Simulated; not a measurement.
# One crystal, many levels of theory: MoS2 (layers cut from the bulk crystal)

Wanted: a ladder of band gaps for MoS2 (layers cut from the bulk crystal), from density functionals to G0W0.

Method: density functionals, hybrids and G0W0, plane waves, PAW.

## 1. The structure

The cell holds 9 atoms: 6 S and 3 Mo. Its edges and angles: a = 3.116 Å, b = 3.116 Å, c = 52.600 Å, α = 90.0°, β = 90.0°, γ = 120.0°. It derives from MoS2. Regions: layer 1, 3 atoms (2 S and 1 Mo); layer 2, 3 atoms (2 S and 1 Mo); layer 3, 3 atoms (2 S and 1 Mo). Vacuum lies along c.

The structure was relaxed with PBEsol-D3(BJ). At the settings of the band run the largest force is still 0.10 eV/Å. The runs that relaxed it are not among those shown. The default PAW set here is soft_2. Its files were made with PBE. The Coulomb interaction is cut off across the vacuum.

## 2. PBEsol on the 9×9×1 mesh

Levels along a band path and on the mesh show where this functional puts the band edges.

This step: DFT, PBEsol, plane waves, PAW.

The input, input.yaml:

```yaml
crystal:
  lattice:
    - [3.1158716118, 0.0, 0.0]
    - [-1.5579358059, 2.6984239707, 0.0]
    - [0.0, 0.0, 52.6]
  atoms:
    - { symbol: S, position: [0.75, 0.25, 0.3600360148] }
    - { symbol: Mo, position: [0.0833333333, 0.9166666667, 0.3897436905] }
    - { symbol: S, position: [0.75, 0.25, 0.4194346753] }
    - { symbol: S, position: [0.0833333333, 0.9166666667, 0.4703538471] }
    - { symbol: Mo, position: [0.4166666667, 0.5833333333, 0.4999636025] }
    - { symbol: S, position: [0.0833333333, 0.9166666667, 0.529649471] }
    - { symbol: S, position: [0.4166666667, 0.5833333333, 0.5805773126] }
    - { symbol: Mo, position: [0.75, 0.25, 0.6102250258] }
    - { symbol: S, position: [0.4166666667, 0.5833333333, 0.6399639852] }
  periodic: [true, true, false]
kpoints:
  mp_grid: { grid: [9, 9, 1] }
  band_path:
    path:
      - [0, 0, 0]
      - [0.5, 0, 0]
      - [0.3333333333333, 0.3333333333333, 0]
      - [0, 0, 0]
    npoints: 10
hamiltonian:
  xc: pbesol
scf:
  occupations: { method: fermi_dirac, width: 0.02 }
  n_extra_bands: 7
output:
  eigenvalues: true
  forces: true
  stress: true
  write_density: true
  write_potential: true
  elf: true
  volumetric_format: npy
```

Command:

```bash
> dft run input.yaml --threads 3 --pin off --max-ram 92160MiB --backend cuda --events-out ev --progress --plain --runs-dir out --devices 1 --max-vram 13GiB
```

Numbers of over 12 decimals in the logs are rounded to 6 here.

What it wrote:

```text
scf.n_extra_bands = 7 over 39 filled bands (N_el = 78.0): the run solves 46 bands
GPUs: using 1 of 1 available (devices: 1).
Engine: dft, x86_64-unknown-linux-gnu
Pseudopotentials: kind: paw
Pseudopotential: S, paw, valence charge 6, recommended cutoff 420 eV (normal), S.paw
Pseudopotential: Mo, paw, valence charge 14, recommended cutoff 420 eV (normal), Mo.paw
Functional definition: PBEsol
  exchange = pbesol_x
  correlation = pbesol_c
device memory: the entry about to start is reckoned to put 6.0 GiB on a device that reports 41.4 GiB free (of which the cap on the GPU budget leaves the run 13.0 GiB)
GPU FFT provider: cuFFT
GPU libraries: cuBLAS 13.8.2, cuFFT 12.4.0, cuSOLVER 12.3.4
Crystal: 9 atoms, lattice volume = 442.258 Å³
Basis set: ecut = 420 eV, 8587 PW (Γ), exchange–correlation on 48×48×720 points (8 copies of the dense FFT grid, shifted against one another)
Bands: 46, of which v1, the nominal top of the filled ones, is band 39 counted from 1 (38 counted from 0)
Symmetry: 6 space group operations
Space group: P3m1 (ITA 156), of the structure as read, at distance tolerance 7.6e-5 Å
k-points: 12 of 81 (time reversal used)
Non-local potential: S, projectors of the file, l = 0: 2, l = 1: 2, l = 2: 2
Non-local potential: Mo, projectors of the file, l = 0: 3, l = 1: 2, l = 2: 2, l = 3: 1
PAW form: soft (Blöchl's): semilocal exchange-correlation on the pseudo side does not see the compensation charge
PAW frozen core: S, regenerated for the run's functional, and the local potential with it (the file was generated under x = pbe(κ = 0.804, μ = 0.219515), c = pbe(β = 0.066725))
PAW frozen core: Mo, regenerated for the run's functional, and the local potential with it (the file was generated under x = pbe(κ = 0.804, μ = 0.219515), c = pbe(β = 0.066725))
PAW one-centre angular grid: S, 110 points (default); XC on 64 Gauss nodes
PAW one-centre angular grid: Mo, 590 points (default); XC on 64 Gauss nodes
Initial density: superposition of atomic densities (neutral atoms: chi_scale 0, normalization atom), corrected by the library's trained network
Initial wavefunctions: pseudopotential atomic-orbital guess
GPU buffer pool allocated for 207360 grid points (all kernels)
GPU transforms: local potential and band sums: pruned to the plane-wave sphere, on 24×24×360
Functional: x = pbesol(κ = 0.804, μ = 0.123457), c = pbesol(β = 0.046)
SCF iter   1: F=—  HF=-20010.371773 eV  |F-HF|=—  |Δ(HF+E_count)|=         —  Δρ=4.21e-3  dr2=1.96e-1  ethr=1.77e-3  ⟨swp⟩=11.8  Hψ=3556  notcnv=0
preconditioner: auto → Resta (q_TF=auto, 2.043 Å⁻¹)  ε∞=3.8  [insulator: Δε(μ)=0.766 eV  Ē_g=7.757 eV  σ=0.020 eV  W_gap=1.00  n_scr=34 (ndim 8)  ℏωp=13.0 eV  f_vac=0.653  D(μ)=0.00/eV (n_scr^D=0)  ε∞_Penn≈3.8  vacuum switching on, ρ_ref=4.4e-3 e/Å³]
SCF iter   2: F=—  HF=-20010.379429 eV  |F-HF|=—  |Δ(HF+E_count)|=   7.66e-3  Δρ=2.79e-3  dr2=1.28e-1  ethr=2.51e-4  ⟨swp⟩=4.9  Hψ=1481  notcnv=0  defer=16
SCF iter   3: F=—  HF=-20010.369986 eV  |F-HF|=—  |Δ(HF+E_count)|=   9.44e-3  Δρ=1.63e-3  dr2=5.96e-3  ethr=1.64e-4  ⟨swp⟩=4.8  Hψ=1097  notcnv=0  defer=14
SCF iter   4: F=—  HF=-20010.373648 eV  |F-HF|=—  |Δ(HF+E_count)|=   3.66e-3  Δρ=5.09e-4  dr2=2.49e-3  ethr=7.64e-6  ⟨swp⟩=3.9  Hψ=1699  notcnv=0  defer=13
SCF iter   5: F=—  HF=-20010.373465 eV  |F-HF|=—  |Δ(HF+E_count)|=   1.83e-4  Δρ=1.91e-4  dr2=3.54e-4  ethr=3.19e-6  ⟨swp⟩=2.3  Hψ=789  notcnv=0  defer=13
SCF iter   6: F=—  HF=-20010.373495 eV  |F-HF|=—  |Δ(HF+E_count)|=   2.99e-5  Δρ=8.34e-5  dr2=1.63e-4  ethr=4.54e-7  ⟨swp⟩=3.0  Hψ=1211  notcnv=0  defer=13
SCF iter   7: F=—  HF=-20010.373435 eV  |F-HF|=—  |Δ(HF+E_count)|=   5.97e-5  Δρ=4.68e-5  dr2=5.04e-5  ethr=2.09e-7  ⟨swp⟩=2.6  Hψ=829  notcnv=0  defer=13
SCF iter   8: F=—  HF=-20010.373592 eV  |F-HF|=—  |Δ(HF+E_count)|=   1.57e-4  Δρ=2.50e-5  dr2=8.65e-6  ethr=6.46e-8  ⟨swp⟩=2.8  Hψ=917  notcnv=0  defer=13
SCF iter   9: F=—  HF=-20010.373593 eV  |F-HF|=—  |Δ(HF+E_count)|=   6.09e-7  Δρ=8.58e-6  dr2=1.66e-6  ethr=1.11e-8  ⟨swp⟩=3.0  Hψ=1116  notcnv=0  defer=13
SCF iter  10: F=—  HF=-20010.373592 eV  |F-HF|=—  |Δ(HF+E_count)|=   1.07e-7  Δρ=4.44e-6  dr2=4.45e-7  ethr=2.13e-9  ⟨swp⟩=2.8  Hψ=978  notcnv=0  defer=13
SCF iter  11: F=-20010.373592 eV  HF=-20010.373592 eV  |F-HF|=4.09e-9  |Δ(HF+E_count)|=   9.55e-9  Δρ=1.46e-6  dr2=2.65e-8  ethr=1.28e-10  ⟨swp⟩=24.7  Hψ=7659  notcnv=0
SCF 1 converged in 11 iterations: F = -20010.373592 eV  dr2 = 2.65e-8
[...]
device memory: the entry about to start is reckoned to put 4.2 GiB on a device that reports 41.1 GiB free (of which the cap on the GPU budget leaves the run 13.0 GiB)
NSCF: frozen V_eff on 31 k-points
SCF converged after 11 iterations
Free energy (F): -20010.373592 eV
Harris-Foulkes:  -20010.373592 eV  (|F-HF|=4.09e-9)
Internal energy: -20010.373592 eV  (E = F + TS)
E sigma→0 (E₀):  -20010.373592 eV
Fermi energy:    -4.686088 eV
--- Per-component energies (eV) ---
  E_band       = -1732.854532
  E_kinetic    = 1975.535406
  E_local      = -497652.945779  (includes V_loc(G=0)·N_el)
  E_nonlocal   = 604.822011
  E_hartree    = 247510.879576
  E_xc         = -1129.794278
  E_vxc        = -1217.382347  (∫ρ·V_xc dr)
  E_paw        = -12936.068065  (= ΣΔE_a)
  E_vpaw       = -464.619894  (= ΣTr[D̂ρ^β])
  E_aug_tail   = 0.000097  (compensation charges beyond the density's cutoff)
  E_ewald      = 241616.197845
  E_core_change = 0.999594  (= ΣΔE_core)
  E_smearing   = -0.000000  (= −TS)
  E_closure    = 0.000000  (closes the sum)
  Σ components = -20010.373592   (vs F -20010.373592, Δ=0.00e0)
--- Forces (eV/Å), atoms counted from 1 ---
  atom   1  S      0.00000000     0.00000000    -0.07850344
  atom   2  Mo     0.00000000     0.00000000    -0.10201361
  atom   3  S      0.00000000     0.00000000    -0.03928581
  atom   4  S      0.00000000     0.00000000     0.01181688
  atom   5  Mo     0.00000000     0.00000000    -0.00065506
  atom   6  S      0.00000000     0.00000000    -0.01107967
  atom   7  S      0.00000000     0.00000000     0.04030050
  atom   8  Mo     0.00000000     0.00000000     0.10129685
  atom   9  S      0.00000000     0.00000000     0.07814540
  max |Σ_I F_I| component: 2.20e-5 eV/Å
--- 2D stress c σ (N/m, compression-positive) ---
        6.166253       0.000000       0.000000
        0.000000       6.166253       0.000000
        0.000000       0.000000       0.000000
  P = ½ c Tr σ = 6.1663 N/m
--- Band table (eV; the first three rows and the last of 12) ---
  k-point 0: bands = [... 35 lower, -6.9163, -6.4020, -5.4351, -5.0713, -3.1770, -3.1770, -3.0622, -3.0622, ... 3 higher]
  k-point 1: bands = [... 35 lower, -6.6542, -6.3933, -5.6965, -5.4970, -3.3453, -3.3118, -3.2149, -3.1881, ... 3 higher]
  k-point 2: bands = [... 35 lower, -6.8647, -6.7182, -6.5326, -6.3897, -3.9793, -3.6762, -3.5874, -3.4013, ... 3 higher]
  k-point 11: bands = [... 35 lower, -7.9722, -6.0684, -5.9527, -5.8178, -4.1661, -4.0770, -3.9455, -3.1248, ... 3 higher]
```

Elapsed: 12 s, on 1 × NVIDIA H100 80GB HBM3 (shared by 6 runs) with 3 threads of AMD EPYC 7R13 (Zen 3), shared host; peak memory 1.1 GiB.

This step gave:

```
filled bands                    : 39
gap                             : 0.7479 eV
valence top at                  : Γ
conduction bottom at            : k = (0.167, 0.167, 0.000)
least direct gap                : 1.652 eV
cell height                     : 52.60 Å
thickness between outer atoms   : 14.72 Å
ionisation potential (top face) : 5.189 eV
electron affinity (top face)    : 4.441 eV
```

Over mesh and path the gap is 0.748 eV, from k = Γ to k = (0.167, 0.167, 0.000). The least direct gap found is 1.652 eV, at k = (0.333, 0.333, 0.000). On the 9×9×1 mesh alone the same run gives 0.821 eV, so that mesh misses an edge of PBEsol: 0.821 − 0.748 = +0.073 eV.

## 3. PBEsol+SOC on the 9×9×1 mesh

This run has two-component orbitals with spin-orbit coupling.

This step: DFT, PBEsol with spin-orbit coupling, plane waves, PAW.

Edit input.yaml of step 2 so:

```diff
@@ -20,7 +20,7 @@
     path:
-      - [0, 0, 0]
-      - [0.5, 0, 0]
-      - [0.3333333333333, 0.3333333333333, 0]
-      - [0, 0, 0]
-    npoints: 10
+      - [0.0, 0.0, 0.0]
+      - [0.5, 0.0, 0.0]
+      - [0.3333333333, 0.3333333333, 0.0]
+      - [0.1666666667, 0.1666666667, 0.0]
+    npoints: 1
 hamiltonian:
@@ -29,3 +29,6 @@
   occupations: { method: fermi_dirac, width: 0.02 }
-  n_extra_bands: 7
+  n_extra_bands: 14
+magnetization:
+  noncollinear: true
+  spin_orbit: true
 output:
```

What it wrote:

```text
[...]
GPUs: using 1 of 1 available (devices: 1).
[...]
non-collinear run that drives no moment, with spin-orbit: no starting moment large enough to seed its density (crystal.atoms[].spin), no starting occupations that ask for one, no magnetisation constraint and no magnetic field, so the semilocal B_xc is pinned to zero
[...]
GPU FFT provider: cuFFT
GPU libraries: cuBLAS 13.8.2, cuFFT 12.4.0, cuSOLVER 12.3.4
Crystal: 9 atoms, lattice volume = 442.258 Å³
Basis set: ecut = 420 eV, 8587 PW (Γ), exchange–correlation on 48×48×720 points (8 copies of the dense FFT grid, shifted against one another)
Bands: 92, of which v1, the nominal top of the filled ones, is band 78 counted from 1 (77 counted from 0)
Symmetry: 6 space group operations + 6 with time reversal
[...]
k-points: 12 of 81 (time reversal used)
[...]
atom   5  Mo    -0.00000000     0.00000000    -0.00069348
  atom   6  S      0.00000000     0.00000000    -0.01006199
  atom   7  S      0.00000000     0.00000000     0.03933052
  atom   8  Mo     0.00000000     0.00000000     0.10126608
  atom   9  S      0.00000000     0.00000000     0.07907623
  max |Σ_I F_I| component: 7.44e-6 eV/Å
--- 2D stress c σ (N/m, compression-positive) ---
        6.170334       0.000000       0.000000
        0.000000       6.170334       0.000000
        0.000000       0.000000       0.000000
  P = ½ c Tr σ = 6.1703 N/m
--- Band table (eV; the first three rows and the last of 12) ---
  k-point 0: bands = [... 74 lower, -5.4325, -5.4325, -5.0675, -5.0675, -3.2159, -3.2159, -3.1415, -3.1415, ... 10 higher]
  k-point 1: bands = [... 74 lower, -5.6963, -5.6929, -5.4957, -5.4923, -3.3663, -3.3513, -3.3031, -3.2981, ... 10 higher]
  k-point 2: bands = [... 74 lower, -6.5333, -6.5263, -6.3935, -6.3801, -3.9846, -3.9742, -3.6798, -3.6792, ... 10 higher]
  k-point 11: bands = [... 74 lower, -5.9952, -5.8875, -5.8798, -5.7444, -4.1691, -4.1673, -4.0795, -4.0782, ... 10 higher]
[key lines of the parts left out:]
SCF converged after 14 iterations
Magnetization: |M| = 0.0000 μB,  M = (+0.0000, +0.0000, +0.0000) μB
Free energy (F): -20013.838934 eV
Fermi energy:    -4.688096 eV
```

It took 19 s on 1 × NVIDIA H100 80GB HBM3 (shared by 6 runs) with 3 threads; peak memory 1.5 GiB; 23 s of CPU time.

Numbers from this step:

| Item | Value |
| --- | --- |
| gap | 0.7249 eV |
| valence top at | Γ |
| conduction bottom at | k = (0.167, 0.167, 0.000) |
| least direct gap | 1.575 eV |
| cell height | 52.60 Å |
| thickness between outer atoms | 14.72 Å |
| ionisation potential (top face) | 5.185 eV |
| electron affinity (top face) | 4.460 eV |

Over mesh and listed points the gap is 0.725 eV, from k = Γ to k = (0.167, 0.167, 0.000). The least direct gap found is 1.575 eV, at k = (0.333, 0.333, 0.000). On the 9×9×1 mesh alone the same run gives 0.799 eV, so that mesh misses an edge of PBEsol+SOC: 0.799 − 0.725 = +0.074 eV. PBEsol+SOC against PBEsol: 0.725 − 0.748 = −0.023 eV, with the same mesh, set of files (read in its fully relativistic form for the spin-orbit run) and cutoff, and both edges at the same k points. The spin-orbit run sees mesh and listed points alone, so its gap is an upper bound: the coupling can move an edge off these points, the more so as this crystal has no centre of inversion, and the change over the zone, its sign included where it is small, is not known.

## 4. HSE06 on the 9×9×1 mesh

HSE06 mixes in a quarter of exact exchange at short range.

This step: DFT, HSE06, plane waves, PAW.

Edit input.yaml of step 3 so:

```diff
@@ -26,13 +26,8 @@
 hamiltonian:
-  xc: pbesol
+  xc: hse06
 scf:
-  occupations: { method: fermi_dirac, width: 0.02 }
-  n_extra_bands: 14
-magnetization:
-  noncollinear: true
-  spin_orbit: true
+  occupations: { method: fixed }
+  n_extra_bands: 7
 output:
   eigenvalues: true
-  forces: true
-  stress: true
   write_density: true
```

What it wrote:

```text
[...]
GPUs: using 1 of 1 available (devices: 1).
[...]
davidson cushion auto → on  (no smearing: the cushion is to keep the highest requested band from converging to the state above it; pin scf.eigensolver.cushion to override)
[...]
GPU FFT provider: cuFFT
GPU libraries: cuBLAS 13.8.2, cuFFT 12.4.0, cuSOLVER 12.3.4
Crystal: 9 atoms, lattice volume = 442.258 Å³
Basis set: ecut = 420 eV, 8587 PW (Γ)
[...]
k-point 0: bands = [... 35 lower, -7.5294, -6.8770, -5.8728, -5.4494, -2.8432, -2.8432, -2.7200, -2.7200, ... 3 higher]
  k-point 1: bands = [... 35 lower, -7.2365, -6.8917, -6.1602, -5.9132, -3.0418, -2.9709, -2.9032, -2.8900, ... 3 higher]
  k-point 2: bands = [... 35 lower, -7.4784, -7.2597, -7.0444, -6.9016, -3.7333, -3.4143, -3.3414, -3.1427, ... 3 higher]
  k-point 11: bands = [... 35 lower, -8.7738, -6.4492, -6.3312, -6.1977, -4.0521, -3.9676, -3.8341, -2.7108, ... 3 higher]
  the weakly bound empty levels are not read free of the cell's end (exact_exchange)
[key lines of the parts left out:]
Free energy (F): -20297.188330 eV
Fermi energy:    -5.449386 eV
```

Wall time 1.7 min (1 × NVIDIA H100 80GB HBM3 (shared by 6 runs) with 3 threads); peak memory 2.8 GiB.

Numbers from this step:

| Quantity | Value |
| --- | --- |
| gap | 1.337 eV |
| valence top at | Γ |
| conduction bottom at | k = (0.167, 0.167, 0.000) |
| least direct gap | 2.146 eV |
| ionisation potential (top face) | 5.566 eV |
| electron affinity (top face) | 4.229 eV |
| exact-exchange fraction | 0.25 |

Over mesh and listed points the gap is 1.337 eV, from k = Γ to k = (0.167, 0.167, 0.000). The least direct gap found is 2.146 eV, at k = (0.333, 0.333, 0.000). On the 9×9×1 mesh alone the same run gives 1.397 eV, so that mesh misses an edge of HSE06: 1.397 − 1.337 = +0.060 eV. HSE06 against PBEsol: 1.337 − 0.748 = +0.589 eV, with the same mesh, files and cutoff, and both edges at the same k points. The program's warnings for this run: metallic iterate; xc potential rough in thin density.

[end of part 1 of 2]

[Paths, hosts, dates, memory and timing lines, banners, echoed tables and standing remarks are left out of the program output.]

[Logs are printed without paths, hosts, clocks, repeated set-up lines and the standing remarks that a program may print on its own settings, such as how far it seeks lower states.]

[Runs of the session that timed out or met a known fault of the program may be left out.]

[Cells called generated may have been cut or substituted from an entry of the Crystallography Open Database or the Materials Project.]

[Hosts, paths, dates, database ids (printed as entryN), source tags and the programs' standing remarks are cut or masked in the printed files.]
